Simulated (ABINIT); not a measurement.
# CaS (Oldhamite): G0W0 with ABINIT, start to end, part 2 of 3

Aim: the G0W0 gap of CaS (Oldhamite) on PBE, step by step.

ABINIT 10.8.3; PBE and many-body steps on it, plane waves. Known limits of the many-body steps: not at the basis limit.

So far. Step 2 (Ground state): The gap is indirect, with the least direct gap 0.81 eV higher.

The database entry behind the starting cell differs from later determinations by our own check (0.1 to 0.3 % short, probably kX units), so it need not match the best structure at ambient conditions.

## 3. Bands along the symmetry lines

Level of this step: DFT, PBE, plane waves, norm-conserving pseudopotentials (ABINIT).

Levels along a band path, at the cheap level, show where the edges lie and whether the meshes to come will hold them.

run.abi

```
acell 3*1.0 Angstrom
rprim 
  -0.000000000000 2.843000000000 2.843000000000
  2.843000000000 -0.000000000000 2.843000000000
  2.843000000000 2.843000000000 -0.000000000000
ntypat 2
znucl 20 16
natom 2
typat 1 2
xred 
  0.000000000000 0.000000000000 0.000000000000
  0.500000000000 0.500000000000 0.500000000000
pp_dirpath "pseudos"
pseudos "Ca.upf, S.upf"
ecut 28
iscf -2
irdden 1
kptopt 0
nkpt 50
kpt 
  0.00000000 0.00000000 0.00000000
  0.06250000 0.00000000 0.06250000
  0.12500000 0.00000000 0.12500000
  0.18750000 0.00000000 0.18750000
  0.25000000 0.00000000 0.25000000
  0.31250000 0.00000000 0.31250000
  0.37500000 0.00000000 0.37500000
  0.43750000 0.00000000 0.43750000
  0.50000000 0.00000000 0.50000000
  0.51562500 0.03125000 0.51562500
  0.53125000 0.06250000 0.53125000
  0.54687500 0.09375000 0.54687500
  0.56250000 0.12500000 0.56250000
  0.57812500 0.15625000 0.57812500
  0.59375000 0.18750000 0.59375000
  0.60937500 0.21875000 0.60937500
  0.62500000 0.25000000 0.62500000
  0.37500000 0.37500000 0.75000000
  0.32812500 0.32812500 0.65625000
  0.28125000 0.28125000 0.56250000
  0.23437500 0.23437500 0.46875000
  0.18750000 0.18750000 0.37500000
  0.14062500 0.14062500 0.28125000
  0.09375000 0.09375000 0.18750000
  0.04687500 0.04687500 0.09375000
  0.00000000 0.00000000 0.00000000
  0.06250000 0.06250000 0.06250000
  0.12500000 0.12500000 0.12500000
  0.18750000 0.18750000 0.18750000
  0.25000000 0.25000000 0.25000000
  0.31250000 0.31250000 0.31250000
  0.37500000 0.37500000 0.37500000
  0.43750000 0.43750000 0.43750000
  0.50000000 0.50000000 0.50000000
  0.50000000 0.46875000 0.53125000
  0.50000000 0.43750000 0.56250000
  0.50000000 0.40625000 0.59375000
  0.50000000 0.37500000 0.62500000
  0.50000000 0.34375000 0.65625000
  0.50000000 0.31250000 0.68750000
  0.50000000 0.28125000 0.71875000
  0.50000000 0.25000000 0.75000000
  0.50000000 0.21875000 0.71875000
  0.50000000 0.18750000 0.68750000
  0.50000000 0.15625000 0.65625000
  0.50000000 0.12500000 0.62500000
  0.50000000 0.09375000 0.59375000
  0.50000000 0.06250000 0.56250000
  0.50000000 0.03125000 0.53125000
  0.50000000 0.00000000 0.50000000
istwfk *1
nband 15
nbdbuf 2
tolwfr 1e-08
nstep 40
prtwf 0
prtvol 0
indata_prefix "in"
outdata_prefix "out"
tmpdata_prefix "tmp"
```

Started as:

```sh
$ OMP_NUM_THREADS=1 mpirun -n 4 abinit run.abi > log
```

Numbers of over 12 decimals in the logs are rounded to 6 here.

Log:

```text
.Version 10.8.3 of ABINIT. v10.8.2 released Aug 2026.

 Symmetries : space group Fm -3 m (#225); Bravais cF (face-center cubic)
[... echo of the input left out ...]
== DATASET  1 ==================================================================
-   mpi_nproc: 4, omp_nthreads: 1 (-1 if OMP is not activated)

--- !DatasetInfo
iteration_state: {dtset: 1, }
dimensions: {natom: 2, nkpt: 50, mband: 15, nsppol: 1, nspinor: 1, nspden: 1, mpw: 2214, }
cutoff_energies: {ecut:  28.0, pawecutdg:  -1.0, }
electrons: {nelect:   1.60000000E+01, charge:   0.00000000E+00, occopt:   1.00000000E+00, tsmear:   1.00000000E-02, }

 Real(R)+Recip(G) space primitive vectors, cartesian coordinates (Bohr,Bohr^-1):
 R(1)=  0.0000000  5.3724914  5.3724914  G(1)= -0.0930667  0.0930667  0.0930667
 R(2)=  5.3724914  0.0000000  5.3724914  G(2)=  0.0930667 -0.0930667  0.0930667
 R(3)=  5.3724914  5.3724914  0.0000000  G(3)=  0.0930667  0.0930667 -0.0930667
 Unit cell volume ucvol=  3.1013957E+02 bohr^3
 Angles (23,13,12)=  6.00000000E+01  6.00000000E+01  6.00000000E+01 degrees

 getcut: wavevector=  0.0000  0.0000  0.0000  ngfft=  40  40  40
         ecut(hartree)=     28.000   => boxcut(ratio)=   2.21017

 getcut : COMMENT -
  Note that boxcut > 2.2 ; recall that boxcut=Gcut(box)/Gcut(sphere) = 2
  is sufficient for exact treatment of convolution.
  Such a large boxcut is a waste : you could raise ecut
  e.g. ecut=   34.193873 Hartrees makes boxcut=2

--- Pseudopotential description ------------------------------------------------
- Ca Generated using ONCVPSP code by D. R. Hamann
- 20.00000  10.00000  171031                  znucl, zion, pspdat
12 -101130 2 -1 1766                          pspcod,pspxc,lmax,lloc,mmax
     nproj     2     2     2
  pspatm : epsatm=   12.33471919
         --- l  ekb(1:nproj) -->
             0   10.063789    0.972391
             1    3.049878    0.471799
             2   -3.406671   -1.078890
 pspatm: atomic psp has been read  and splines computed

- S Generated using ONCVPSP code by D. R. Hamann
- 16.00000   6.00000  171031                  znucl, zion, pspdat
12 -101130 2 -1 1146                          pspcod,pspxc,lmax,lloc,mmax
     nproj     2     2     2
  pspatm : epsatm=    9.01821529
         --- l  ekb(1:nproj) -->
[...]
pspatm: atomic psp has been read  and splines computed

--------------------------------------------------------------------------------

================================================================================
 prteigrs : about to open file out_EIG
 Non-SCF case, kpt    1 (  0.00000  0.00000  0.00000), residuals and eigenvalues=
  9.86E-09  3.25E-09  4.16E-09  6.73E-09  6.15E-09  2.03E-09  4.04E-09  6.04E-09
  5.96E-09  4.17E-09  2.36E-09  3.51E-09  7.57E-09  7.23E-09  3.77E-07
 -1.2862E+00 -5.8697E-01 -5.8697E-01 -5.8697E-01 -2.6163E-01  1.5493E-01
[...]
4.13E-09  8.59E-09  3.37E-09  7.46E-09  5.05E-09  3.39E-09  2.57E-09  8.83E-09
  4.87E-09  6.70E-09  5.65E-09  5.42E-09  8.53E-09  6.03E-09  8.40E-05
[...]
Non-SCF case, kpt   49 (  0.50000  0.03125  0.53125), residuals and eigenvalues=
[...]
Non-SCF case, kpt   50 (  0.50000  0.00000  0.50000), residuals and eigenvalues=
[...]
-1.2856E+00 -5.9153E-01 -5.8878E-01 -5.8878E-01 -2.3857E-01  7.0975E-02
  1.2520E-01  1.2520E-01  2.4141E-01  3.6073E-01  3.7711E-01  4.0432E-01
[...]
--- !ResultsGS
iteration_state: {dtset: 1, }
comment   : Summary of ground state results
lattice_vectors:
- [ -0.0000000,   5.3724914,   5.3724914, ]
- [  5.3724914,  -0.0000000,   5.3724914, ]
- [  5.3724914,   5.3724914,  -0.0000000, ]
lattice_lengths: [   7.59785,    7.59785,    7.59785, ]
lattice_angles: [ 60.000,  60.000,  60.000, ] # degrees, (23, 13, 12)
lattice_volume:   3.1013957E+02
convergence: {deltae:  0.000E+00, res2:  0.000E+00, residm:  9.979E-09, diffor:  0.000E+00, }
etotal    :  -4.99080441E+01
entropy   :   0.00000000E+00
fermie    :   1.54929128E-01
cartesian_stress_tensor: null
pressure_GPa: null
xred      :
- [  0.0000E+00,   0.0000E+00,   0.0000E+00, Ca]
- [  5.0000E-01,   5.0000E-01,   5.0000E-01,  S]
cartesian_forces: null
force_length_stats: {min: null, max: null, mean: null, }

 Integrated electronic density in atomic spheres:
 ------------------------------------------------
 Atom  Sphere_radius  Integrated_density
[...]
================================================================================

 ----iterations are completed or convergence reached----

 Mean square residual over all n,k,spin=   58.380E-10; max=  99.785E-10
 reduced coordinates (array xred) for    2 atoms
       0.000000000000      0.000000000000      0.000000000000
       0.500000000000      0.500000000000      0.500000000000

 cartesian coordinates (angstrom) at end:
    1      0.000000     0.000000     0.000000
    2      2.843000     2.843000     2.843000
 length scales=  1.889726125908  1.889726125908  1.889726125908 bohr
              =  1.000000000000  1.000000000000  1.000000000000 angstroms
 prteigrs : about to open file out_EIG
 Eigenvalues (hartree) for nkpt=  50  k points:
 kpt#   1, nband= 15, wtk=  1.00000, kpt=  0.0000  0.0000  0.0000 (reduced coord)
[...]
kpt#   2, nband= 15, wtk=  1.00000, kpt=  0.0625  0.0000  0.0625 (reduced coord)
[...]
kpt#   3, nband= 15, wtk=  1.00000, kpt=  0.1250  0.0000  0.1250 (reduced coord)
[...]
kpt#  49, nband= 15, wtk=  1.00000, kpt=  0.5000  0.0313  0.5313 (reduced coord)
  -1.28565   -0.59151   -0.58881   -0.58880   -0.23841    0.07125    0.12400    0.12405
   0.24354    0.36189    0.37908    0.40362    0.40407    0.40459    0.53544
 kpt#  50, nband= 15, wtk=  1.00000, kpt=  0.5000  0.0000  0.5000 (reduced coord)
  -1.28564   -0.59153   -0.58878   -0.58878   -0.23857    0.07097    0.12520    0.12520
   0.24141    0.36073    0.37711    0.40432    0.40458    0.40458    0.53677

== END DATASET(S) ==============================================================
================================================================================

 -outvars: echo values of variables after computation  --------
            nband          15
             nkpt          50
          spgroup         225
 [... the other variables as echoed above ...]

 Calculation completed.
```

Run time: 12 s. Hardware: 4 MPI ranks of Arm Neoverse V1, shared host; peak memory 0.26 GiB.

This step gave:

- gap: 2.353 eV
- k of the valence top: 0, 0, 0
- k of the conduction bottom: 0.5, 0, 0.5
- least direct gap: 3.162 eV

The gap is 2.353 eV, as in the run before at this level.

Electronic bands along the path, in eV, zero at the top of the highest filled band; v1 is the highest filled band, c1 the lowest empty one:

| point | v4 | v3 | v2 | v1 | c1 | c2 | c3 | c4 |
| --- | --- | --- | --- | --- | --- | --- | --- | --- |
| Γ | -11.34 | 0.00 | 0.00 | 0.00 | 4.16 | 4.16 | 4.16 | 4.18 |
| halfway | -10.92 | -1.97 | -0.53 | -0.53 | 3.10 | 5.15 | 5.21 | 5.90 |
| X | -10.71 | -2.28 | -0.81 | -0.81 | 2.35 | 5.60 | 6.05 | 6.79 |
| halfway | -10.68 | -2.22 | -1.19 | -0.88 | 2.76 | 5.87 | 6.41 | 6.67 |
| U | -10.61 | -2.04 | -1.87 | -1.02 | 3.68 | 6.31 | 6.43 | 6.44 |
| jump to K | -10.61 | -2.04 | -1.87 | -1.02 | 3.68 | 6.31 | 6.43 | 6.44 |
| halfway | -10.83 | -2.10 | -0.90 | -0.89 | 4.63 | 4.96 | 5.25 | 5.84 |
| Γ | -11.34 | 0.00 | 0.00 | 0.00 | 4.16 | 4.16 | 4.16 | 4.18 |
| halfway | -10.95 | -1.83 | -0.67 | -0.67 | 4.29 | 4.97 | 4.97 | 6.18 |
| L | -10.52 | -3.10 | -1.16 | -1.16 | 5.23 | 6.07 | 6.20 | 6.20 |
| halfway | -10.56 | -2.64 | -1.50 | -1.17 | 4.99 | 5.31 | 6.45 | 6.77 |
| W | -10.59 | -1.79 | -1.79 | -1.55 | 4.83 | 4.83 | 6.01 | 6.43 |
| halfway | -10.65 | -2.16 | -1.21 | -1.20 | 3.16 | 5.83 | 6.32 | 6.60 |
| X | -10.71 | -2.28 | -0.81 | -0.81 | 2.35 | 5.60 | 6.05 | 6.79 |

The electronic bands as a text plot (rows in eV, shown from -8.0 to 4.8 only):

```
    4.5 |++++              +    ++++++++++++++++           +
    4.0 |++++                      +++++++++                +
    3.4 |    +           ++
    2.9 |     ++++     ++                                    ++
    2.4 |         +++++                                        ++
    1.8 |
    1.3 |
    0.8 |
    0.2 |*                            **
   -0.3 | ******                 *****  ****
   -0.8 |  **   ***********   *******    ** ****              ***
   -1.4 |    *         **  ***** **        *    **************
   -1.9 |     **         ***    *           *           *****
   -2.4 |       *********  *****             **       ***    ****
   -3.0 |                                      *******
   -3.5 |
   -4.0 |
   -4.5 |
   -5.1 |
   -5.6 |
   -6.1 |
   -6.7 |
   -7.2 |
   -7.7 |
         Γ           X  U|K            Γ         L        W     X
```

## 4. Empty states on the mesh, 6×6×6 mesh, 140 bands

The sums over transitions need many empty states on a uniform mesh; this step solves for them.

run.abi

```
acell 3*1.0 Angstrom
rprim 
  -0.000000000000 2.843000000000 2.843000000000
  2.843000000000 -0.000000000000 2.843000000000
  2.843000000000 2.843000000000 -0.000000000000
ntypat 2
znucl 20 16
natom 2
typat 1 2
xred 
  0.000000000000 0.000000000000 0.000000000000
  0.500000000000 0.500000000000 0.500000000000
pp_dirpath "pseudos"
pseudos "Ca.upf, S.upf"
ecut 28
ngkpt 6 6 6
nshiftk 1
shiftk 0 0 0
kptopt 1
chksymbreak 0
irdden 1
istwfk *1
nband 140
prtvol 0
optdriver 6
gwr_task "HDIAGO"
paral_kgb 0
occopt 1
indata_prefix "in"
outdata_prefix "out"
tmpdata_prefix "tmp"
```

Log:

```text
[banner, memory and clock lines left out]
.Version 10.8.3 of ABINIT. v10.8.2 released Aug 2026.

 Symmetries : space group Fm -3 m (#225); Bravais cF (face-center cubic)
[... echo of the input left out ...]
== DATASET  1 ==================================================================
-   mpi_nproc: 4, omp_nthreads: 1 (-1 if OMP is not activated)

--- !DatasetInfo
iteration_state: {dtset: 1, }
dimensions: {natom: 2, nkpt: 16, mband: 140, nsppol: 1, nspinor: 1, nspden: 1, mpw: 2210, }
cutoff_energies: {ecut:  28.0, pawecutdg:  -1.0, }
electrons: {nelect:   1.60000000E+01, charge:   0.00000000E+00, occopt:   1.00000000E+00, tsmear:   1.00000000E-02, }

.Using double precision arithmetic; gwpc =  8

- Reading GS density from: in_DEN

--- Pseudopotential description ------------------------------------------------
- Ca Generated using ONCVPSP code by D. R. Hamann
- 20.00000  10.00000  171031                  znucl, zion, pspdat
12 -101130 2 -1 1766                          pspcod,pspxc,lmax,lloc,mmax
     nproj     2     2     2
  pspatm : epsatm=   12.33471919
         --- l  ekb(1:nproj) -->
             0   10.063789    0.972391
             1    3.049878    0.471799
             2   -3.406671   -1.078890
 pspatm: atomic psp has been read  and splines computed

- S Generated using ONCVPSP code by D. R. Hamann
- 16.00000   6.00000  171031                  znucl, zion, pspdat
12 -101130 2 -1 1146                          pspcod,pspxc,lmax,lloc,mmax
     nproj     2     2     2
  pspatm : epsatm=    9.01821529
         --- l  ekb(1:nproj) -->
             0    6.763951    0.574108
             1    3.227080    0.887329
             2   -3.547662   -0.986524
 pspatm: atomic psp has been read  and splines computed

   3.41646952E+02                                ecore*ucvol(ha*bohr**3)

 Total charge density [el/Bohr^3]
)     Maximum=    7.5583E-01  at reduced coord.    0.0750    0.9000    0.9750
)     Minimum=    1.0309E-03  at reduced coord.    0.5000    0.5000    0.5000
   Integrated=    1.6000E+01

 === KS gaps after direct diagonalization ===
 Indirect band gap semiconductor
 Fundamental gap:     2.353 (eV)
   VBM:     4.216 (eV) at k: [ 0.0000E+00,  0.0000E+00,  0.0000E+00]
   CBM:     6.569 (eV) at k: [ 5.0000E-01,  5.0000E-01,  0.0000E+00]
 Direct gap:         3.162 (eV) at k: [ 5.0000E-01,  5.0000E-01,  0.0000E+00]

== END DATASET(S) ==============================================================

 -outvars: echo values of variables after computation  --------
           etotal      0.0000000000E+00
            nband         140
             nkpt          16
          spgroup         225
 [... the other variables as echoed above ...]

 Calculation completed.
```

Run time: 46 s. Hardware: 4 MPI ranks; peak memory 1.3 GiB; 3.1 min of CPU time.

Numbers from this step:

```
gap                                                           : 2.353 eV
k of the valence top                                          : 0, 0, 0
k of the conduction bottom                                    : 0.5, 0.5, 0
least direct gap                                              : 3.162 eV
k points computed                                             : 16
lowest point of the top converged band, above the valence top : 98.6398 eV
```

On this mesh the gap is 2.353 eV.

## 5. Screening, 6×6×6 mesh, 132 bands, screening to 179.6 eV

The RPA dielectric matrix is built and inverted for each q.

This step: RPA screening on PBE, plane waves, norm-conserving pseudopotentials.

Edit run.abi of step 4 so:

```diff
@@ -20,10 +20,11 @@
 chksymbreak 0
-irdden 1
 istwfk *1
-nband 140
-prtvol 0
-optdriver 6
-gwr_task "HDIAGO"
-paral_kgb 0
 occopt 1
+irdwfk 1
+optdriver 3
+nband 132
+ecuteps 6.6
+inclvkb 2
+awtr 1
+symchi 1
 indata_prefix "in"
```

Log:

```text
.Version 10.8.3 of ABINIT. v10.8.2 released Aug 2026.

 Symmetries : space group Fm -3 m (#225); Bravais cF (face-center cubic)
[... echo of the input left out ...]
== DATASET  1 ==================================================================
-   mpi_nproc: 4, omp_nthreads: 1 (-1 if OMP is not activated)

--- !DatasetInfo
iteration_state: {dtset: 1, }
dimensions: {natom: 2, nkpt: 16, mband: 132, nsppol: 1, nspinor: 1, nspden: 1, mpw: 2210, }
cutoff_energies: {ecut:  28.0, pawecutdg:  -1.0, }
electrons: {nelect:   1.60000000E+01, charge:   0.00000000E+00, occopt:   1.00000000E+00, tsmear:   1.00000000E-02, }

 SCREENING: Calculation of the susceptibility and dielectric matrices

 Based on a program developped by R.W. Godby, V. Olevano, G. Onida, and L. Reining.
 Incorporated in ABINIT by V. Olevano, G.-M. Rignanese, and M. Torrent.
.Using double precision arithmetic ; gwpc =  8

[... cell and pseudopotentials left out ...]
--------------------------------------------------------------------------------

 ==== K-mesh for the wavefunctions ====
 Number of points in the irreducible wedge :    16
[... list of points left out ...]
 Together with 48 symmetry operations and time-reversal symmetry
 yields   216 points in the full Brillouin Zone.

 ==== Q-mesh for the screening function ====
 Number of points in the irreducible wedge :    16
[... list of points left out ...]
 Together with 48 symmetry operations and time-reversal symmetry
 yields   216 points in the full Brillouin Zone.

 setmesh: FFT mesh size selected  =    27x   27x   27
          total number of points  =        19683

 vcoul_init : cutoff-mode = AUXILIARY_FUNCTION
 q-points for optical limit:   1
     1)      0.000010    0.000020    0.000030

- screening: taking advantage of time-reversal symmetry
- Maximum band index for partially occupied states nbvw = 8
- Remaining bands to be divided among processors   nbcw = 124
- Number of bands treated by each node ~31

 Number of electrons calculated from density =   16.0000; Expected =   16.0000
 average of density, n =  0.051590
 r_s =    1.6664
 omega_plasma =   21.9097 [eV]

 calculating chi0 at frequencies [eV] :
  1    0.000000E+00    0.000000E+00
  2    0.000000E+00    2.190973E+01

--------------------------------------------------------------------------------
  q-point number  1        q = ( 0.000000, 0.000000, 0.000000) [r.l.u.]
--------------------------------------------------------------------------------
[... chi0 elements left out ...]
 For q-point:  0.000010 0.000020 0.000030
  dielectric constant =   4.7058
  dielectric constant without local fields =   5.5355

  Average fulfillment of the sum rule on Im[epsilon] for q-point    1 :     77.48  [%]
[... wings left out ...]
  q-point number  2        q = ( 0.166667, 0.000000, 0.000000) [r.l.u.]
--------------------------------------------------------------------------------
[... chi0 elements left out ...]
  Average fulfillment of the sum rule on Im[epsilon] for q-point    2 :     83.35  [%]

 [... 14 further q-points ...]
```

Wall time 3 min (4 MPI ranks); peak memory 1.2 GiB.

Numbers from this step:

```yaml
eps_infinity_with_local_fields_on_this_mesh_along_the_program_s_q_direction: 4.706
the_same_without_local_fields: 5.535
plasma_frequency: 21.91 eV
plane_waves_in_the_screening_matrix: 259
```

Local fields lower ε∞ by 15 %.

(Part 2 of 3 ends here.)

[Paths, hosts, dates, memory and timing lines, banners, echoed tables and standing remarks are left out of the program output.]

[Logs are printed without paths, hosts, clocks, repeated set-up lines and the standing remarks that a program may print on its own settings, such as how far it seeks lower states.]

[Runs of the session that timed out or met a known fault of the program may be left out.]

[Hosts, paths, dates, database ids (printed as entryN), source tags and the programs' standing remarks are cut or masked in the printed files.]

[G0W0 gaps are taken among the corrected bands and points alone; a level outside them can change the order at an edge.]

[Where the unnamed code stands beside ABINIT at settings called matched, ABINIT's density can come from a denser mesh and the files from another edition; pairs whose starting gaps differed by over 0.03 eV were left out, so agreement reads better than it is.]
